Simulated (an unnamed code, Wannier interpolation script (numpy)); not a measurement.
# LiAg: Hall response at cheaper and tighter settings, part 2 of 2

Cheaper and tighter settings are run for LiAg. Which results move, and what do they cost?

unnamed code; PBE, plane waves, spinors with spin–orbit coupling; Wannier interpolation.

So far. Step 8 (The state with spin–orbit coupling, the unnamed code): Against the run before, the free energy moves by -19 meV an atom.

### Step 9. Overlaps and projections

Level of this step: PBE plane-wave DFT on spinors with spin-orbit coupling, PAW potentials; Wannier functions (unnamed code).

The Wannier step is made anew for this run.

Trial orbitals: Li 2s, Li 2p, Ag 5s, Ag 5p and Ag 4d (26 spinor functions). The windows are counted from the Fermi energy of the run before: outer to 39.4 eV above it, frozen to 4.0 eV.

Contents of input.yaml:

```yaml
crystal:
  lattice:
    - [3.168, 0.0, 0.0]
    - [0.0, 3.168, 0.0]
    - [0.0, 0.0, 3.168]
  atoms:
    - { symbol: Li, position: [0.0, 0.0, 0.0] }
    - { symbol: Ag, position: [0.5, 0.5, 0.5] }
kpoints:
  mp_grid: { grid: [8, 8, 8] }
scf:
  occupations: { method: fermi_dirac, width: 0.05 }
  n_extra_bands: 16
  max_iter: 120
hamiltonian:
  xc: pbe
magnetization:
  noncollinear: true
  spin_orbit: true
checkpoint:
  read: ck
output:
  wannier:
    kmesh: [5, 5, 5]
    projections:
      - { species: Li, l: s, shell: 2 }
      - { species: Li, l: p, shell: 2 }
      - { species: Ag, l: s, shell: 5 }
      - { species: Ag, l: p, shell: 5 }
      - { species: Ag, l: d, shell: 4 }
    seedname: w
    disentanglement:
      window: [4.01, 49.49]
      frozen_window: [4.01, 14.14]
      conv_tol: 1.0e-07
      mix: 0.5
    minimise: true
    conv_tol: 1.0e-05
    max_iter: 1500
    write_tb: true
```

The run is started by

```console
$ dft run input.yaml --threads 2 --pin off --max-ram 5120MiB --backend cpu --events-out ev --progress --plain --runs-dir out
```

Numbers of over 12 decimals in the logs are rounded to 6 here.

Log:

```text
[...]
Crystal: 2 atoms, lattice volume = 31.795 Å³
Basis set: ecut = 420 eV, 619 PW (Γ)
Bands: 38, of which v1, the nominal top of the filled ones, is band 22 counted from 1 (21 counted from 0)
Symmetry: 48 space group operations + 48 with time reversal
[...]
k-points: 35 of 512
Projection manifold: j_resolved (fully-relativistic pseudo-atomic orbitals)
[...]
k-point 0: bands = [... 18 lower, 6.2648, 6.2648, 6.5732, 6.5732, 16.8812, 16.8812, 17.1694, 17.1694, ... 12 higher]
  k-point 1: bands = [... 18 lower, 6.2380, 6.2380, 6.5244, 6.5244, 15.6425, 15.6425, 17.3339, 17.3339, ... 12 higher]
  k-point 2: bands = [... 18 lower, 6.1260, 6.1260, 6.4647, 6.4647, 13.2449, 13.2449, 18.3184, 18.3184, ... 12 higher]
  k-point 34: bands = [... 18 lower, 6.8565, 6.8565, 14.2583, 14.2583, 14.7565, 14.7565, 14.7565, 14.7565, ... 12 higher]
[...]
[key lines of the parts left out:]
SCF converged after 2 iterations
Magnetization: |M| = 0.0000 μB,  M = (+0.0000, +0.0000, +0.0000) μB
Free energy (F): -7798.065680 eV
Fermi energy:    10.143955 eV
```

It took 23 s on 2 threads of Arm Neoverse V1, shared host; peak memory 0.67 GiB; 42 s of CPU time.

Numbers from this step:

```
gauge-invariant spread                         : 19.32 Å²
total spread                                   : 24.90 Å²
line searches of the spread                    : 36
subspace iterations                            : 123
mean miss of frozen states between mesh points : 0.01457 eV
```

The run warns that some states missed the solver's threshold; the test on the path below shows whether that reached the model.

### Step 10. Berry-phase sums

The script again builds its own model from the overlaps and sums it.

Contents of berry.in:

```
seed = w
model = projections
fermi_energy = 10.14396
temperature = 100
threads = 2
electrons = 12
meshes = 25 25 25  55 55 55  80 80 80
reduce_mesh = true
outer_window = 4.01 48.84
frozen_window = 4.01 14.14
subspace_iterations = 15
spread_steps = 150
start = atomic
broadening = 0.05
bands_file = bands.tsv
path = 0 0 0  0 0.5 0  0.5 0.5 0  0 0 0  0.5 0.5 0.5  0 0.5 0
check_window = 1.5
```

The run is started by

```console
$ python berry.py berry.in
```

Log:

```text
Wannier interpolation of Berry-phase quantities

 bands 72, functions 26, k-points 125 (5 5 5), neighbours 6
 states in the outer window: 54 to 60; frozen: 12 to 16
 subspace: Omega_I = 19.2420 A^2 after 15 iterations; least singular value of the projections 5.54e-02; spread descent 44 steps; share on the trial orbitals 0.9851
 total spread 31.5783 A^2
   n      centre (A)                     spread (A^2)
   1    0.0000    0.0000    0.0000     1.4651
   2    0.0000    0.0000    0.0000     1.4651
   3    0.0000    0.0000    0.0000     1.2737
   4    0.0000    0.0000    0.0000     1.2737
   5    0.0000    0.0000    0.0000     1.2738
   6    0.0000    0.0000    0.0000     1.2738
[...]
sums are averaged over 96 operations of the point group (48 with time reversal)
 Fermi level of the model for 12 electrons at 100 K: 10.2745 eV (+131 meV from the typed one)

 bands on the path within 1.5 eV of the Fermi level: miss against the run's own, r.m.s. 67.1 meV, largest 141 meV (238 levels)
 model ready after 10 s

 anomalous Hall conductivity at the Fermi level (S/cm)
   mesh            T = 0: yz          zx          xy    |  T: yz          zx          xy       seconds   points summed
   25   25   25          0.0         0.0         0.0  |         0.0         0.0         0.0      10.7     15625
   55   55   55          0.0         0.0         0.0  |         0.0         0.0         0.0       4.8      7000
   80   80   80          0.0         0.0         0.0  |         0.0         0.0         0.0      13.7     20625
 mesh 25 25 25: spin Hall z:xy x:yz y:zx     246.3     246.3     246.3; orbital    -511.6    -511.6    -511.6; Nernst   0.000   0.000   0.000
 mesh 55 55 55: spin Hall z:xy x:yz y:zx     250.9     250.9     250.9; orbital    -509.0    -509.0    -509.0; Nernst   0.000   0.000   0.000
 mesh 80 80 80: spin Hall z:xy x:yz y:zx     251.9     251.9     251.9; orbital    -509.2    -509.2    -509.2; Nernst   0.000   0.000   0.000
 largest part removed by the averaging on the shifted mesh 25 25 25 (noise of model and mesh): ahc 0, shc 13, ohc 4

 at the Fermi level, T = 100 K: states below 12.000, density of states 0.586 /eV a cell
[...]
plasma energies xx yy zz (eV):    7.179    7.179    7.179
[...]
spin Hall conductivity ((hbar/e) S/cm); rows current, columns field
   x         0.0        0.0        0.0
             0.0        0.0      251.9
             0.0     -251.9        0.0
   y         0.0        0.0     -251.9
             0.0        0.0        0.0
           251.9        0.0        0.0
   z         0.0      251.9        0.0
          -251.9        0.0        0.0
             0.0        0.0        0.0
 orbital (atom-centred) Hall conductivity ((hbar/e) S/cm); rows current, columns field
   x         0.0        0.0        0.0
             0.0        0.0     -509.2
             0.0      509.2        0.0
   y         0.0        0.0      509.2
             0.0        0.0        0.0
          -509.2        0.0        0.0
   z         0.0     -509.2        0.0
           509.2        0.0        0.0
             0.0        0.0        0.0
[...]
done after 39 s
```

Wall time 39 s (2 threads); peak memory 0.37 GiB.

The model misses the run's bands near the Fermi energy by more than 50 meV r.m.s. or 400 meV, so its sums are not taken as properties.

This step gave:

| Property | Result |
| --- | --- |
| least singular value of the projections | 0.05544 |
| miss along the path near the Fermi energy, r.m.s. | 0.06713 eV |
| miss along the path near the Fermi energy, largest | 0.1406 eV |

### Step 11. Results

```json
{"comparison": "none obtained"}
```

What this shows: Fewer than two runs gave values that stand (420 eV, SCF 5×5×5, Wannier 4×4×4: the model missed its limits, 420 eV, SCF 7×7×7, Wannier 4×4×4: the model missed its limits and 420 eV, SCF 8×8×8, Wannier 5×5×5: the model missed its limits), so the series gives no comparison.

[Logs and program files are shortened in this print: banners, set-up blocks, solver, clock and traceback lines can be left out without a mark of their own.]

[Logs are printed without paths, hosts, clocks, repeated set-up lines and the standing remarks that a program may print on its own settings, such as how far it seeks lower states.]

[Hosts, paths, dates, database ids (printed as entryN), source tags and the programs' standing remarks are cut or masked in the printed files.]

[Where a cell is said to come from a database of computed structures, the database is the Materials Project.]

[Lattice constants of own cells that a recipe calls measured were typed without a cited source.]
